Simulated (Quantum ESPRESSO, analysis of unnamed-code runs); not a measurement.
# Vibrations at H_O in HfSiO4 (I4_1/amd) from displaced atoms (Quantum ESPRESSO)

Aim: the highest vibrational modes at H_O in HfSiO4 (I4_1/amd), charge 0, from forces under small displacements. Model: a cell of 48 host atoms with 1 O taken out and 1 H put in.

Calculated with Quantum ESPRESSO 7.5; Quantum ESPRESSO plane-wave DFT, PBE, GBRV 1.5 PBE potentials; relaxation and finite-displacement force constants of a defect supercell.

### Step 1. Set-up

The cell holds 48 atoms: 8 Hf, 8 Si, 31 O and 1 H. Cell: a = 8.950 Å, b = 8.950 Å, c = 9.384 Å, α = 58.4°, β = 58.4°, γ = 63.2°. It derives from HfSiO4. Nearest the centre at fractional (0.692, 0.376, 0.308): H23 at 0.02 Å, Si12 at 1.66 Å, Hf3 at 2.17 Å, Hf7 at 2.26 Å, O28 at 2.45 Å, O34 at 2.48 Å, O37 at 2.80 Å, O44 at 2.80 Å.

The host's cell was relaxed beforehand at this level; the supercell's shortest repeat is 9.0 Å, and it is sampled at the zone centre.

### Step 2. Relaxation

Harmonic modes want a structure without forces; the start is slightly displaced and has no symmetry.

File pw.in:

```
&CONTROL
  calculation = 'relax'
  prefix = 'pwscf'
  outdir = './tmp'
  pseudo_dir = './pseudo'
  tprnfor = .true.
  disk_io = 'low'
  nstep = 90
  forc_conv_thr = 0.00047
  etot_conv_thr = 0.0001
/
&SYSTEM
  ibrav = 0
  nat = 48
  ntyp = 4
  ecutwfc = 45
  ecutrho = 360
  nbnd = 166
  occupations = 'smearing'
  smearing = 'fd'
  degauss = 0.00073499
  nspin = 2
  starting_magnetization(1) = 0.0417
  starting_magnetization(2) = 0.125
  starting_magnetization(3) = 0.0833
  starting_magnetization(4) = 0.5
  tot_magnetization = 1
  nosym = .true.
/
&ELECTRONS
  conv_thr = 5d-08
  electron_maxstep = 100
  mixing_beta = 0.3
/
&IONS
  ion_dynamics = 'bfgs'
/
ATOMIC_SPECIES
Hf   178.4900 hf_pbe_v1.uspp.F.UPF
Si    28.0850 si_pbe_v1.uspp.F.UPF
O     15.9990 o_pbe_v1.2.uspp.F.UPF
H      1.0080 h_pbe_v1.4.uspp.F.UPF
CELL_PARAMETERS angstrom
   0.0000000000    6.6353332703    6.0065271898
   6.6353332703    0.0000000000    6.0065271898
   6.6353332703    6.6353332703    0.0000000000
ATOMIC_POSITIONS crystal
Hf    -0.0019912830    0.0064337728   -0.0031484360
Hf     0.2459616283    0.2496241202    0.2517557672
Hf     0.4952216629    0.5031097474    0.5021144645
Hf     0.7508968046    0.7499564190    0.7514508051
Hf     0.1269691449    0.6266852378    0.8769363203
Hf     0.3712781725    0.8756688724    0.1269331710
Hf     0.6224816353    0.1277357950    0.3739079858
Hf     0.8741300069    0.3757697999    0.6258407422
Si     0.1232893459    0.6247407740    0.3738771485
Si     0.3707599916    0.8733900266    0.6265975426
Si     0.6229047871    0.1251008796    0.8733773756
Si     0.8746334982    0.3769262569    0.1196620202
Si     0.0002743636    0.0005913120    0.4990146171
Si     0.2473942927    0.2500682554    0.7535816400
Si     0.5026681116    0.5008973764    0.0002168643
Si     0.7508908193    0.7468353839    0.2511008330
O      0.0660078842    0.2510153684    0.7465322058
O      0.3192066917    0.5014818790    0.9986583622
O      0.5666952603    0.7506695565    0.2478561548
O      0.8171648453    0.0021726101    0.4976531966
O      0.1923525222    0.8758338712    0.8095157151
O      0.4409241874    0.1268812118    0.0616667337
H      0.6940932054    0.3769403091    0.3072755646
O      0.9426973724    0.6281443968    0.5566679080
O      0.1306770229    0.4428958931    0.3718346767
O      0.3729097230    0.6971356751    0.6234198468
O      0.6256799189    0.9404900342    0.8739653067
O      0.8774411804    0.1930666924    0.1219515626
O     -0.0002783235    0.8213540057    0.6814627970
O      0.2535642599    0.0675559621    0.9318578431
O      0.5034805345    0.3150084399    0.1850670813
O      0.7492671305    0.5689138328    0.4320505534
O      0.1809646030    0.9986155858    0.3192313116
O      0.4331118492    0.2494688812    0.5664705539
O      0.6834195642    0.4951270356    0.8171293224
O      0.9338036190    0.7464112050    0.0705826994
O      0.0602685464    0.3719920951    0.1264437912
O      0.3071296827    0.6235669541    0.3744093251
O      0.5564547058    0.8759461361    0.6249175929
O      0.8090596530    0.1264833330    0.8750880581
O      0.1239974349    0.8101348968    0.1917452742
O      0.3713985673    0.0634722520    0.4411396989
O      0.6248817202    0.3065857726    0.6911706511
O      0.8759407407    0.5568211146    0.9392453559
O      0.2488621507    0.4324012452    0.7517464123
O      0.4988846142    0.6808037976    0.0010610553
O      0.7475549937    0.9326207251    0.2502006863
O      0.9971191462    0.1830059652    0.5022146217
K_POINTS gamma
```

Command:

```console
OMP_NUM_THREADS=1 mpirun -n 4 pw.x -in pw.in > pw.out
```

What it wrote:

```text
[shortened: banners, details of potentials and solvers, and blank lines are left out]
     gamma-point specific algorithms are used
     one sub-group per band group will be used
     scalapack distributed-memory algorithm (size of sub-group:  2*  2 procs)
     bravais-lattice index     =            0
     lattice parameter (alat)  =      16.9134  a.u.
     unit-cell volume          =    3569.2381 (a.u.)^3
     number of atoms/cell      =           48
     number of atomic types    =            4
     number of electrons       =       315.00 (up: 158.00, down: 157.00)
     number of Kohn-Sham states=          166
     kinetic-energy cutoff     =      45.0000  Ry
     charge density cutoff     =     360.0000  Ry
     scf convergence threshold =      5.0E-08
     mixing beta               =       0.3000
     number of iterations used =            8  plain     mixing
     energy convergence thresh.=      1.0E-04
     force convergence thresh. =      4.7E-04
     Exchange-correlation=  SLA  PW   PBX  PBC
                           (   1   4   3   4   0   0   0)
     nstep                     =           90
     crystal axes: (cart. coord. in units of alat)
               a(1) = (   0.000000   0.741362   0.671106 )
               a(2) = (   0.741362   0.000000   0.671106 )
               a(3) = (   0.741362   0.741362   0.000000 )
     PseudoPot. # 1 for Hf read from file:
     hf_pbe_v1.uspp.F.UPF
     Pseudo is Ultrasoft + core correction, Zval = 12.0
[...]
PseudoPot. # 2 for Si read from file:
     si_pbe_v1.uspp.F.UPF
     Pseudo is Ultrasoft + core correction, Zval =  4.0
[...]
PseudoPot. # 3 for O  read from file:
     o_pbe_v1.2.uspp.F.UPF
     Pseudo is Ultrasoft + core correction, Zval =  6.0
[...]
PseudoPot. # 4 for H  read from file:
     h_pbe_v1.4.uspp.F.UPF
     Pseudo is Ultrasoft, Zval =  1.0
     atomic species   valence    mass     pseudopotential
     Hf               12.00   178.49000     Hf( 1.00)
     Si                4.00    28.08500     Si( 1.00)
     O                 6.00    15.99900     O ( 1.00)
     H                 1.00     1.00800     H ( 1.00)
     Starting magnetic structure
     atomic species   magnetization
     Hf              0.042
     Si              0.125
     O               0.083
     H               0.500
     No symmetry found
     site n.     atom                  positions (alat units)
         1        Hf     tau(   1) = (   0.0024356  -0.0038104   0.0029814  )
         2        Hf     tau(   2) = (   0.3717039   0.3689886   0.3325904  )
         3        Hf     tau(   3) = (   0.7452348   0.7393869   0.6699858  )
         4        Hf     tau(   4) = (   1.1130859   1.1137830   1.0072310  )
[...]
number of k points=     1  Fermi-Dirac smearing, width (Ry)=  0.0007
                       cart. coord. in units 2pi/alat
        k(    1) = (   0.0000000   0.0000000   0.0000000), wk =   1.0000000
     Dense  grid:   205785 G-vectors     FFT dimensions: ( 108, 108, 108)
     Smooth grid:    72801 G-vectors     FFT dimensions: (  75,  75,  75)
     Check: negative core charge=   -0.000004
     Generating pointlists ...
     new r_m :   0.0960 (alat units)  1.6240 (a.u.) for type    1
     new r_m :   0.0730 (alat units)  1.2353 (a.u.) for type    2
     new r_m :   0.0730 (alat units)  1.2353 (a.u.) for type    3
     new r_m :   0.0761 (alat units)  1.2875 (a.u.) for type    4
     starting charge     298.9946, renormalised to     315.0000
     Self-consistent Calculation
     iteration #  1     ecut=    45.00 Ry     beta= 0.30
     total energy              =   -2356.55443825 Ry
     estimated scf accuracy    <       8.65388435 Ry
     total magnetization       =     1.00 Bohr mag/cell
     absolute magnetization    =     2.76 Bohr mag/cell
     iteration #  2     ecut=    45.00 Ry     beta= 0.30
     total energy              =   -2356.74861372 Ry
     estimated scf accuracy    <       1.73805807 Ry
     total magnetization       =     1.00 Bohr mag/cell
[...]
c_bands:  1 eigenvalues not converged
[...]
[... 222 further cycles ...]
[...]
iteration #  6     ecut=    45.00 Ry     beta= 0.30
     total energy              =   -2357.15199332 Ry
     estimated scf accuracy    <          7.9E-10 Ry
     total magnetization       =     1.00 Bohr mag/cell
     absolute magnetization    =     1.07 Bohr mag/cell
     iteration #  7     ecut=    45.00 Ry     beta= 0.30
     Magnetic moment per site  (integrated on atomic sphere of radius R)
     atom   1 (R=0.096)  charge=  7.5309  magn=  0.0033
     atom   2 (R=0.096)  charge=  7.5418  magn=  0.0090
     atom   3 (R=0.096)  charge=  7.5489  magn=  0.0291
     atom   4 (R=0.096)  charge=  7.5418  magn=  0.0089
[...]
End of self-consistent calculation
 ------ SPIN UP ------------
          k = 0.0000 0.0000 0.0000 (  9065 PWs)   bands (ev):
   -52.8816 -52.8389 -52.7520 -52.7518 -52.6821 -52.6753 -52.6746 -52.4790
   -21.5776 -21.5697 -21.5483 -21.5460 -21.5335 -21.5012 -21.4783 -21.4556
   -21.4365 -21.4303 -21.4278 -21.4080 -21.4016 -21.3784 -21.3598 -21.3576
   -21.3391 -21.3269 -21.3264 -21.2948 -21.2809 -21.1780 -21.1736 -21.1659
[...]
------ SPIN DOWN ----------
          k = 0.0000 0.0000 0.0000 (  9065 PWs)   bands (ev):
   -52.8785 -52.8113 -52.7485 -52.7482 -52.6820 -52.6667 -52.6660 -52.4197
   -21.5738 -21.5504 -21.5383 -21.5335 -21.5054 -21.4714 -21.4601 -21.4502
   -21.4310 -21.4275 -21.4170 -21.3973 -21.3886 -21.3710 -21.3535 -21.3484
   -21.3314 -21.3155 -21.3146 -21.2818 -21.2743 -21.1395 -21.1005 -21.0355
[...]
the spin up/dw Fermi energies are    12.4469    9.8298 ev
!    total energy              =   -2357.15199332 Ry
     estimated scf accuracy    <          9.1E-11 Ry
     smearing contrib. (-TS)   =       0.00000000 Ry
     internal energy E=F+TS    =   -2357.15199332 Ry
     The total energy is F=E-TS. E is the sum of the following terms:
     one-electron contribution =    -529.85192811 Ry
     hartree contribution      =     443.73680533 Ry
     xc contribution           =    -871.78790862 Ry
     ewald contribution        =   -1399.24896191 Ry
     total magnetization       =     1.00 Bohr mag/cell
     absolute magnetization    =     1.07 Bohr mag/cell
     convergence has been achieved in   7 iterations
     Forces acting on atoms (cartesian axes, Ry/au):
     atom    1 type  1   force =     0.00007098   -0.00003212    0.00010111
     atom    2 type  1   force =    -0.00020941    0.00009937    0.00004118
     atom    3 type  1   force =    -0.00008123   -0.00000953    0.00005251
     atom    4 type  1   force =    -0.00026182   -0.00006314    0.00013360
[...]
Total force =     0.001816     Total SCF correction =     0.000028
     Energy error            =      7.9E-06 Ry
     Gradient error          =      4.8E-04 Ry/Bohr
     number of scf cycles    =  28
     number of bfgs steps    =  27
     energy             old  =   -2357.1519854187 Ry
     energy             new  =   -2357.1519933186 Ry
     CASE: energy            _new < energy            _old
     new trust radius        =       0.0027077934 bohr
     new conv_thr            =       0.0000000005 Ry
ATOMIC_POSITIONS (crystal)
Hf              -0.0035425531        0.0034383983        0.0030743823
Hf               0.2512423420        0.2527300764        0.2467721429
Hf               0.4937739543        0.4981781601        0.5057004465
Hf               0.7526778828        0.7511401286        0.7484218255
[...]
Check: negative core charge=   -0.000004
     Generating pointlists ...
     Self-consistent Calculation
     iteration #  1     ecut=    45.00 Ry     beta= 0.30
     total energy              =   -2357.15199785 Ry
     estimated scf accuracy    <       0.00000308 Ry
     total magnetization       =     1.00 Bohr mag/cell
     absolute magnetization    =     1.07 Bohr mag/cell
     iteration #  2     ecut=    45.00 Ry     beta= 0.30
     total energy              =   -2357.15199770 Ry
     estimated scf accuracy    <       0.00000092 Ry
     total magnetization       =     1.00 Bohr mag/cell
[...]
iteration #  5     ecut=    45.00 Ry     beta= 0.30
     total energy              =   -2357.15199782 Ry
     estimated scf accuracy    <          3.1E-09 Ry
     total magnetization       =     1.00 Bohr mag/cell
     absolute magnetization    =     1.07 Bohr mag/cell
     iteration #  6     ecut=    45.00 Ry     beta= 0.30
     Magnetic moment per site  (integrated on atomic sphere of radius R)
     atom   1 (R=0.096)  charge=  7.5309  magn=  0.0033
     atom   2 (R=0.096)  charge=  7.5418  magn=  0.0090
     atom   3 (R=0.096)  charge=  7.5488  magn=  0.0289
     atom   4 (R=0.096)  charge=  7.5418  magn=  0.0089
[...]
End of self-consistent calculation
 ------ SPIN UP ------------
          k = 0.0000 0.0000 0.0000 (  9065 PWs)   bands (ev):
   -52.8816 -52.8387 -52.7521 -52.7517 -52.6826 -52.6757 -52.6744 -52.4788
   -21.5777 -21.5696 -21.5482 -21.5460 -21.5333 -21.5010 -21.4782 -21.4556
   -21.4365 -21.4304 -21.4281 -21.4080 -21.4019 -21.3784 -21.3599 -21.3577
   -21.3394 -21.3269 -21.3267 -21.2949 -21.2812 -21.1779 -21.1735 -21.1657
[...]
------ SPIN DOWN ----------
          k = 0.0000 0.0000 0.0000 (  9065 PWs)   bands (ev):
   -52.8785 -52.8112 -52.7487 -52.7481 -52.6826 -52.6671 -52.6657 -52.4197
   -21.5739 -21.5505 -21.5382 -21.5334 -21.5054 -21.4713 -21.4601 -21.4502
   -21.4310 -21.4275 -21.4174 -21.3975 -21.3888 -21.3710 -21.3536 -21.3484
   -21.3316 -21.3158 -21.3146 -21.2819 -21.2746 -21.1394 -21.1004 -21.0357
[...]
the spin up/dw Fermi energies are    12.4468    9.8297 ev
!    total energy              =   -2357.15199782 Ry
     estimated scf accuracy    <          3.3E-10 Ry
     smearing contrib. (-TS)   =       0.00000000 Ry
     internal energy E=F+TS    =   -2357.15199782 Ry
     The total energy is F=E-TS. E is the sum of the following terms:
     one-electron contribution =    -529.87252788 Ry
     hartree contribution      =     443.74651191 Ry
     xc contribution           =    -871.78802105 Ry
     ewald contribution        =   -1399.23796080 Ry
     total magnetization       =     1.00 Bohr mag/cell
     absolute magnetization    =     1.07 Bohr mag/cell
     convergence has been achieved in   6 iterations
     Forces acting on atoms (cartesian axes, Ry/au):
     atom    1 type  1   force =     0.00010751    0.00000336    0.00000584
     atom    2 type  1   force =    -0.00013758    0.00010522   -0.00008063
     atom    3 type  1   force =    -0.00026420   -0.00004572    0.00004361
     atom    4 type  1   force =    -0.00021970   -0.00008559    0.00001014
[...]
Total force =     0.001487     Total SCF correction =     0.000048
     Energy error            =      4.5E-06 Ry
     Gradient error          =      3.2E-04 Ry/Bohr
     bfgs converged in  29 scf cycles and  28 bfgs steps
     (criteria: energy <  1.0E-04 Ry, force <  4.7E-04 Ry/Bohr)
     End of BFGS Geometry Optimization
     Final energy             =   -2357.1519978233 Ry
Begin final coordinates
ATOMIC_POSITIONS (crystal)
Hf              -0.0035425531        0.0034383983        0.0030743823
Hf               0.2512423420        0.2527300764        0.2467721429
Hf               0.4937739543        0.4981781601        0.5057004465
Hf               0.7526778828        0.7511401286        0.7484218255
[...]
End final coordinates
   JOB DONE.
```

Wall time 17 min (4 MPI ranks of Arm Neoverse V2, shared host); peak memory 2 GiB.

(Part 1 of 2 ends here.)

[Logs are printed without paths, hosts, clocks, repeated set-up lines and the standing remarks that a program may print on its own settings, such as how far it seeks lower states.]

[Hosts, paths, dates, database ids (printed as entryN), source tags and the programs' standing remarks are cut or masked in the printed files.]
